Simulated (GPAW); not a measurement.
# Cu3N: what the settings do to the optical spectrum

How far do the settings move the optical read-outs of Cu3N? The cell comes from an older database entry, whose edges can differ from later determinations, mostly by under a per cent.

Method: DFT, LDA, plane-wave PAW (GPAW data sets), scalar-relativistic, RPA, optical limit, in GPAW 26.7.0.

The database entry behind the starting cell differs from later determinations by our own check (0.1 to 0.3 % short, probably kX units), so it need not match the best structure at ambient conditions.

## 1. Starting point

It takes space group Pm-3m (No. 221, cubic). Conventional cell: a = 3.807 Å, b = 3.807 Å, c = 3.807 Å, α = 90.00°, β = 90.00°, γ = 90.00°. Nearest to Cu lie 2 N at 1.90 Å. N has 6 Cu at 1.90 Å nearest. Farther neighbours and most contacts between anions are not listed.

As a file:

```xyz
4
Lattice="3.8070 0.0000 0.0000 0.0000 3.8070 0.0000 0.0000 0.0000 3.8070" Properties=species:S:1:pos:R:3 pbc="T T T"
Cu    0.0000    0.0000    1.9035
Cu    0.0000    1.9035    0.0000
Cu    1.9035    0.0000    0.0000
N     0.0000    0.0000    0.0000
```

## 2. Bands for the response

At the fixed density, many empty bands are solved on the mesh of the response, since the spectrum sums over them.

This step: DFT, LDA, plane-wave PAW (GPAW data sets), scalar-relativistic, bands at fixed density (GPAW 26.7.0).

Input file nscf.py:

```python
from ase.dft.bandgap import bandgap
from gpaw import GPAW, FermiDirac

calc = GPAW('gs.gpw').fixed_density(kpts={'size': (8, 8, 8), 'gamma': True}, nbands=41, convergence={'bands': 35},
                                    occupations=FermiDirac(0.001), txt='nscf.txt')
print('gap (eV)', bandgap(calc, output=None)[0])
print('direct gap (eV)', bandgap(calc, direct=True, output=None)[0])
calc.write('full.gpw', mode='all')
```

Run with:

```bash
> OMP_NUM_THREADS=1 python nscf.py
```

Numbers of over 12 decimals in the logs are rounded to 6 here.

What it wrote:

```text
Diagonalizing LCAO Hamiltonian
Converting LCAO to pw mode
convergence criteria:
- Maximum integral of absolute [eigenst]ate change: 4e-08 eV^2 / valence electron
maximum number of iterations: 150

SCF iterations
|iter     |      energy | eigst |  dens |
|iter:   1||             | +2.50 |       |
|iter:   2||             | +1.44 |       |
|iter:   3||             | +0.50 |       |
[...]
|iter:  11||             | -6.20 |       |
|iter:  12||             | -6.99 |       |
|iter:  13||             | -7.51c|       |
SCF steps: 13
  __  _  _
 | _ |_)|_||  |
 |__||  | ||/\| - 26.7.0

Versions:
  Python: 3.12.14
  ASE:    3.29.0
  Numpy:  2.5.5
  Scipy:  1.18.1
  Libxc:  7.0.0

Input parameters:
  mode=PW(ecut=400.0),
  convergence={'bands': 35},
  gpts=array([18, 18, 18]),
  kpts=MonkhorstPack(size=(8, 8, 8), gamma=True),
  maxiter=150,
  nbands=41,
  occupations=Occupations(name='fermi-dirac', width=0.001, fixmagmom=False),
  parallel={},
  xc=XC(name='LDA')

--- standard output ---
gap (eV) 0.162534
direct gap (eV) 0.687869
```

The job ended after 21 s (1 thread of Intel Xeon 6975P-C (Granite Rapids), shared host; peak memory 0.17 GiB).

Numbers from this step:

* gap on the k-mesh: 0.1625 eV
* direct gap on the mesh: 0.6879 eV

## 3. Dielectric function, RPA

Local fields let the induced charge screen the field inside the cell, which as a rule lowers ε, most along directions where the density is uneven.

This step: DFT, LDA, plane-wave PAW (GPAW data sets), scalar-relativistic, RPA, optical limit (GPAW 26.7.0).

Input file df.py:

```python
from gpaw.response.df import DielectricFunction

df = DielectricFunction('full.gpw', frequencies={'type': 'nonlinear', 'domega0': 0.03, 'omega2': 8},
                        ecut=50,
                        eta=0.15,
                        nbands=35,
                        txt='df.txt')
for direction in ['x']:
    df.get_dielectric_function(xc='RPA', direction=direction, filename=f'df_{direction}.csv')
```

Run with:

```bash
> OMP_NUM_THREADS=1 python df.py
```

What it wrote:

```text
Using integrator: PointIntegrator
NonLinearFrequencyDescriptor(from 0.000 to 39.119 eV, 432 points)
Nonperiodic BCs:  [False False False]
Using integrator: PointIntegrator
NonLinearFrequencyDescriptor(from 0.000 to 39.119 eV, 432 points)
Nonperiodic BCs:  [False False False]

Calculating chi0 body with:
    Ground state adapter containing:
    Number of spins: 1
    Number of kpoints: 512
    Number of irreducible kpoints: 35
    Number of completely occupied states: 19
    Number of partially occupied states: 19

    Linear response parametrization:
    q_c: [0.0, 0.0, 0.0]
[...]
Calculating chi0 optical extensions with:
    Ground state adapter containing:
    Number of spins: 1
    Number of kpoints: 512
    Number of irreducible kpoints: 35
    Number of completely occupied states: 19
    Number of partially occupied states: 19

    Linear response parametrization:
    Number of frequency points: 432
    Planewave cutoff: 50.0
    Number of bands: 35
    Number of planewaves: 33
    Broadening (eta): 0.15
Integrating chi0 head and wings.

Symmetries of q_c:
    Direct symmetries (Uq -> q): 48
    Indirect symmetries (TUq -> q): 0
In total 48 allowed symmetries.

35 groups of equivalent kpoints. 93.1640625% reduction.

Integral kind: spectral function wings
```

Run time: 4.8 s. Hardware: 1 thread; peak memory 0.23 GiB.

Numbers from this step:

```
electronic dielectric constant ε∞, mean over x, y and z (by symmetry where fewer were run) : 16.84
```

Sum at mesh points, not converged in k; values under the direct gap are tails of Lorentzian lines. The Im ε, E ∥ x by photon energy; read off at these points:

| photon energy (eV) | Im ε, E ∥ x |
| --- | --- |
| 0.00 | 0 |
| 0.50 | 2.62 |
| 0.78 | 8.99 |
| 1.00 | 7.57 |
| 1.31 | 21.0 |
| 1.50 | 14.3 |
| 2.00 | 5.95 |
| 2.50 | 10.5 |
| 2.59 | 11.4 |
| 3.00 | 5.63 |
| 3.50 | 9.03 |
| 3.68 | 10.2 |
| 4.00 | 6.14 |
| 4.50 | 4.27 |
| 5.00 | 4.56 |
| 5.50 | 4.15 |
| 6.00 | 4.63 |
| 6.50 | 4.02 |
| 7.00 | 3.87 |
| 7.50 | 3.14 |
| 8.00 | 2.80 |
| 8.50 | 3.21 |
| 9.00 | 3.08 |
| 9.50 | 2.75 |
| 10.00 | 2.38 |
| 10.50 | 2.11 |
| 11.00 | 1.50 |
| 11.50 | 1.31 |
| 12.00 | 1.28 |
| 12.50 | 1.43 |
| 13.00 | 1.20 |
| 13.50 | 0.999 |
| 14.00 | 0.862 |
| 14.50 | 0.806 |
| 15.00 | 0.761 |
| 15.50 | 0.673 |
| 16.00 | 0.621 |
| 16.50 | 0.447 |
| 17.00 | 0.422 |
| 17.50 | 0.472 |
| 18.00 | 0.478 |
| 18.50 | 0.503 |

The most distinct maxima of the Im ε, E ∥ x lie at 1.31, 2.59 and 3.68 eV, the highest at 1.31 eV. 

## 4. Broadening, 0.02 eV

The broadening is typed; it stands in for lifetimes and for the finite mesh, and it sets peak heights.

Changes to df.py since step 3:

```diff
@@ -4,3 +4,3 @@
                         ecut=50,
-                        eta=0.15,
+                        eta=0.02,
                         nbands=35,
```

Run with:

```bash
> OMP_NUM_THREADS=1 python df.py
```

What it wrote:

```text
Using integrator: PointIntegrator
NonLinearFrequencyDescriptor(from 0.000 to 39.119 eV, 432 points)
Nonperiodic BCs:  [False False False]
Using integrator: PointIntegrator
NonLinearFrequencyDescriptor(from 0.000 to 39.119 eV, 432 points)
Nonperiodic BCs:  [False False False]

Calculating chi0 body with:
    Ground state adapter containing:
    Number of spins: 1
    Number of kpoints: 512
    Number of irreducible kpoints: 35
    Number of completely occupied states: 19
    Number of partially occupied states: 19

    Linear response parametrization:
    q_c: [0.0, 0.0, 0.0]
[...]
Calculating chi0 optical extensions with:
    Ground state adapter containing:
    Number of spins: 1
    Number of kpoints: 512
    Number of irreducible kpoints: 35
    Number of completely occupied states: 19
    Number of partially occupied states: 19

    Linear response parametrization:
    Number of frequency points: 432
    Planewave cutoff: 50.0
    Number of bands: 35
    Number of planewaves: 33
    Broadening (eta): 0.02
Integrating chi0 head and wings.

Symmetries of q_c:
    Direct symmetries (Uq -> q): 48
    Indirect symmetries (TUq -> q): 0
In total 48 allowed symmetries.

35 groups of equivalent kpoints. 93.1640625% reduction.

Integral kind: spectral function wings
```

The job ended after 4.5 s (1 thread; peak memory 0.23 GiB).

This step gave:

| Property | Result |
| --- | --- |
| electronic dielectric constant ε∞, mean over x, y and z (by symmetry where fewer were run) | 17.04 |

The Im ε has structure finer than the step of the table below, so its rows give means over 1 eV, whole bins alone (the curve runs from 0 to 18.7 eV). Peaks (eV: height): base run 1.3: 21.0, 2.6: 11.4, 3.7: 10.2; broadening, 0.02 eV 0.7: 38.5, 1.3: 43.6, 1.5: 23.6, 2.2: 15.1, 2.3: 15.6, 2.6: 23.0, 3.8: 17.4.

The runs together. The Im ε by photon energy; means over each step:

| photon energy (eV) | base run | broadening, 0.02 eV |
| --- | --- | --- |
| 1 | 11.3 | 14.1 |
| 2 | 8.15 | 6.83 |
| 3 | 7.87 | 8.36 |
| 4 | 6.76 | 7.19 |
| 5 | 4.59 | 4.70 |
| 6 | 4.44 | 4.55 |
| 7 | 3.68 | 3.70 |
| 8 | 3.03 | 2.98 |
| 9 | 2.91 | 2.93 |
| 10 | 2.47 | 2.57 |
| 11 | 1.59 | 1.52 |
| 12 | 1.28 | 1.25 |
| 13 | 1.21 | 1.20 |
| 14 | 0.910 | 0.901 |
| 15 | 0.738 | 0.707 |
| 16 | 0.598 | 0.588 |
| 17 | 0.444 | 0.420 |
| 18 | 0.480 | 0.471 |

ε∞ goes from 16.8 to 17.0, at about the same cost with the bands' step included (this step alone took 4.5 s, against 4.8 s).

## 5. A changed input

In this try the input is made faulty on purpose, to show what that does.

Changes to df.py since step 4:

```diff
@@ -3,4 +3,4 @@
 df = DielectricFunction('full.gpw', frequencies={'type': 'nonlinear', 'domega0': 0.03, 'omega2': 8},
-                        ecut=50,
-                        eta=0.02,
+                        ecut=1,
+                        eta=0.15,
                         nbands=35,
```

Run with:

```bash
> OMP_NUM_THREADS=1 python df.py
```

What it wrote:

```text
Using integrator: PointIntegrator
NonLinearFrequencyDescriptor(from 0.000 to 39.119 eV, 432 points)
Nonperiodic BCs:  [False False False]
Using integrator: PointIntegrator
NonLinearFrequencyDescriptor(from 0.000 to 39.119 eV, 432 points)
Nonperiodic BCs:  [False False False]

Calculating chi0 body with:
    Ground state adapter containing:
    Number of spins: 1
    Number of kpoints: 512
    Number of irreducible kpoints: 35
    Number of completely occupied states: 19
    Number of partially occupied states: 19

    Linear response parametrization:
    q_c: [0.0, 0.0, 0.0]
    Number of frequency points: 432
    Planewave cutoff: 1.0
    Number of bands: 35
    Number of planewaves: 1
    Broadening (eta): 0.15

Integrating chi0 body.

Symmetries of q_c:
    Direct symmetries (Uq -> q): 48
    Indirect symmetries (TUq -> q): 0
In total 48 allowed symmetries.

35 groups of equivalent kpoints. 93.1640625% reduction.

Integral kind: spectral function

Calculating chi0 optical extensions with:
    Ground state adapter containing:
    Number of spins: 1
    Number of kpoints: 512
    Number of irreducible kpoints: 35
    Number of completely occupied states: 19
    Number of partially occupied states: 19

    Linear response parametrization:
    Number of frequency points: 432
    Planewave cutoff: 1.0
    Number of bands: 35
    Number of planewaves: 1
    Broadening (eta): 0.15
Integrating chi0 head and wings.

Symmetries of q_c:
    Direct symmetries (Uq -> q): 48
    Indirect symmetries (TUq -> q): 0
In total 48 allowed symmetries.

35 groups of equivalent kpoints. 93.1640625% reduction.

Integral kind: spectral function wings
```

It took 4.2 s on 1 thread; peak memory 0.22 GiB.

The run finished. A setting was moved off its sound value on purpose, so it serves as a test and not as the result.

The fault put into the input: a local-field cutoff so low that hardly any G vector is left.

The base run's input doesn't have this fault.

ε∞ goes from 16.8 to 17.8, at about the same cost with the bands' step included (this step alone took 4.2 s, against 4.8 s).

The Im ε has structure finer than the step of the table below, so its rows give means over 1 eV, whole bins alone (the curve runs from 0 to 18.7 eV). Peaks (eV: height): sound run 1.3: 21.0, 2.6: 11.4, 3.7: 10.2; this run 1.3: 22.2, 2.6: 12.3, 3.7: 10.6.

The runs together. Im ε against photon energy; means over each step:

| photon energy (eV) | sound run | this run |
| --- | --- | --- |
| 1 | 11.3 | 12.0 |
| 2 | 8.15 | 8.75 |
| 3 | 7.87 | 8.39 |
| 4 | 6.76 | 7.02 |
| 5 | 4.59 | 4.79 |
| 6 | 4.44 | 4.54 |
| 7 | 3.68 | 3.77 |
| 8 | 3.03 | 3.17 |
| 9 | 2.91 | 3.19 |
| 10 | 2.47 | 2.66 |
| 11 | 1.59 | 1.72 |
| 12 | 1.28 | 1.56 |
| 13 | 1.21 | 1.37 |
| 14 | 0.910 | 1.09 |
| 15 | 0.738 | 0.852 |
| 16 | 0.598 | 0.618 |
| 17 | 0.444 | 0.484 |
| 18 | 0.480 | 0.526 |

## 6. Fewer bands

Transitions reach only as high as the empty bands summed, and the bands left out also lower the static response.

Input file df.py:

```python
from gpaw.response.df import DielectricFunction

df = DielectricFunction('full.gpw', frequencies={'type': 'nonlinear', 'domega0': 0.03, 'omega2': 8},
                        ecut=50,
                        eta=0.15,
                        nbands=24,
                        txt='df.txt')
for direction in ['x']:
    df.get_dielectric_function(xc='RPA', direction=direction, filename=f'df_{direction}.csv')
```

Run with:

```bash
> OMP_NUM_THREADS=1 python df.py
```

What it wrote:

```text
Using integrator: PointIntegrator
NonLinearFrequencyDescriptor(from 0.000 to 25.286 eV, 366 points)
Nonperiodic BCs:  [False False False]
Using integrator: PointIntegrator
NonLinearFrequencyDescriptor(from 0.000 to 25.286 eV, 366 points)
Nonperiodic BCs:  [False False False]

Calculating chi0 body with:
    Ground state adapter containing:
    Number of spins: 1
    Number of kpoints: 512
    Number of irreducible kpoints: 35
    Number of completely occupied states: 19
    Number of partially occupied states: 19

    Linear response parametrization:
    q_c: [0.0, 0.0, 0.0]
[...]
Calculating chi0 optical extensions with:
    Ground state adapter containing:
    Number of spins: 1
    Number of kpoints: 512
    Number of irreducible kpoints: 35
    Number of completely occupied states: 19
    Number of partially occupied states: 19

    Linear response parametrization:
    Number of frequency points: 366
    Planewave cutoff: 50.0
    Number of bands: 24
    Number of planewaves: 33
    Broadening (eta): 0.15
Integrating chi0 head and wings.

Symmetries of q_c:
    Direct symmetries (Uq -> q): 48
    Indirect symmetries (TUq -> q): 0
In total 48 allowed symmetries.

35 groups of equivalent kpoints. 93.1640625% reduction.

Integral kind: spectral function wings
```

Run time: 3.9 s. Hardware: 1 thread; peak memory 0.23 GiB.

This step gave:

| Property | Result |
| --- | --- |
| electronic dielectric constant ε∞, mean over x, y and z (by symmetry where fewer were run) | 16.50 |

The runs together. Im ε against photon energy; read off at these points:

| photon energy (eV) | base run | fewer bands |
| --- | --- | --- |
| 0.00 | 0 | 0 |
| 0.50 | 2.62 | 2.61 |
| 0.78 | 8.99 | 8.95 |
| 1.00 | 7.57 | 7.52 |
| 1.31 | 21.0 | 20.9 |
| 1.50 | 14.3 | 14.3 |
| 2.00 | 5.95 | 5.93 |
| 2.50 | 10.5 | 10.5 |
| 2.59 | 11.4 | 11.4 |
| 3.00 | 5.63 | 5.64 |
| 3.50 | 9.03 | 9.03 |
| 3.68 | 10.2 | 10.2 |
| 4.00 | 6.14 | 6.20 |
| 4.50 | 4.27 | 4.32 |
| 5.00 | 4.56 | 4.62 |
| 5.50 | 4.15 | 4.18 |
| 6.00 | 4.63 | 4.71 |
| 6.50 | 4.02 | - |
| 7.00 | 3.87 | - |
| 7.50 | 3.14 | - |
| 8.00 | 2.80 | - |
| 8.50 | 3.21 | - |
| 9.00 | 3.08 | - |
| 9.50 | 2.75 | - |
| 10.00 | 2.38 | - |
| 10.50 | 2.11 | - |
| 11.00 | 1.50 | - |
| 11.50 | 1.31 | - |
| 12.00 | 1.28 | - |
| 12.50 | 1.43 | - |
| 13.00 | 1.20 | - |
| 13.50 | 0.999 | - |
| 14.00 | 0.862 | - |
| 14.50 | 0.806 | - |
| 15.00 | 0.761 | - |
| 15.50 | 0.673 | - |
| 16.00 | 0.621 | - |
| 16.50 | 0.447 | - |
| 17.00 | 0.422 | - |
| 17.50 | 0.472 | - |
| 18.00 | 0.478 | - |
| 18.50 | 0.503 | - |

ε∞ goes from 16.8 to 16.5, at about the same cost with the bands' step included (this step alone took 3.9 s, against 4.8 s).

## 7. The ladder

Missteps, static runs and runs along another axis are left out of this table.

Times include the step that made the bands; memory is that of the last step alone.

Times are for 1 thread of Intel Xeon 6975P-C (Granite Rapids), shared host. Results by setting:

| no. | run | electronic dielectric constant ε∞, mean over x, y and z (by symmetry where fewer were run) | time | memory (GiB) |
| --- | --- | --- | --- | --- |
| 1 | dielectric function, RPA | 16.84 | 26 s | 0.23 |
| 2 | broadening, 0.02 eV | 17.04 | 26 s | 0.23 |
| 3 | fewer bands | 16.50 | 25 s | 0.23 |

## 8. Results

```json
{"electronic dielectric constant ε∞, mean over x, y and z (by symmetry where fewer were run) (RPA)": "16.8"}
```

In words: ε∞, missteps apart, moves most in “fewer bands” (-2 %) and “broadening, 0.02 eV” (+1 %). On the mesh the gap is 0.16 eV and the least direct gap 0.69 eV, so on this mesh the band edges lie at different points. Across the runs of step 7 the electronic dielectric constant ε∞, mean over x, y and z (by symmetry where fewer were run) runs from 16.5 (fewer bands) to 17.0 (broadening, 0.02 eV). Excitons and phonon-assisted transitions are missing; LDA gaps are as a rule too small, which pulls the onset down and ε∞ up. The curves end at 19 eV, about where the summed bands run out. The gap is small and seen on the mesh alone; bands may touch between the points, and no carriers' term was added. In this version of GPAW the matrix elements of the optical limit are incomplete, which can lower ε − 1 by up to a tenth where first-row anions or d states rule, and shift it by more in d metals. In the base run the sum runs over mesh points 0.21 Å⁻¹ apart with no interpolation, so peaks are partly noise of the mesh; over so small a direct gap single mesh points weigh heavily, so ε∞, n and their changes from run to run can be far off.

[Machine, clock and banner lines and Python warnings are left out of the logs.]

[Logs are printed without paths, hosts, clocks, repeated set-up lines and the standing remarks that a program may print on its own settings, such as how far it seeks lower states.]

[Hosts, paths, dates, database ids (printed as entryN), source tags and the programs' standing remarks are cut or masked in the printed files.]
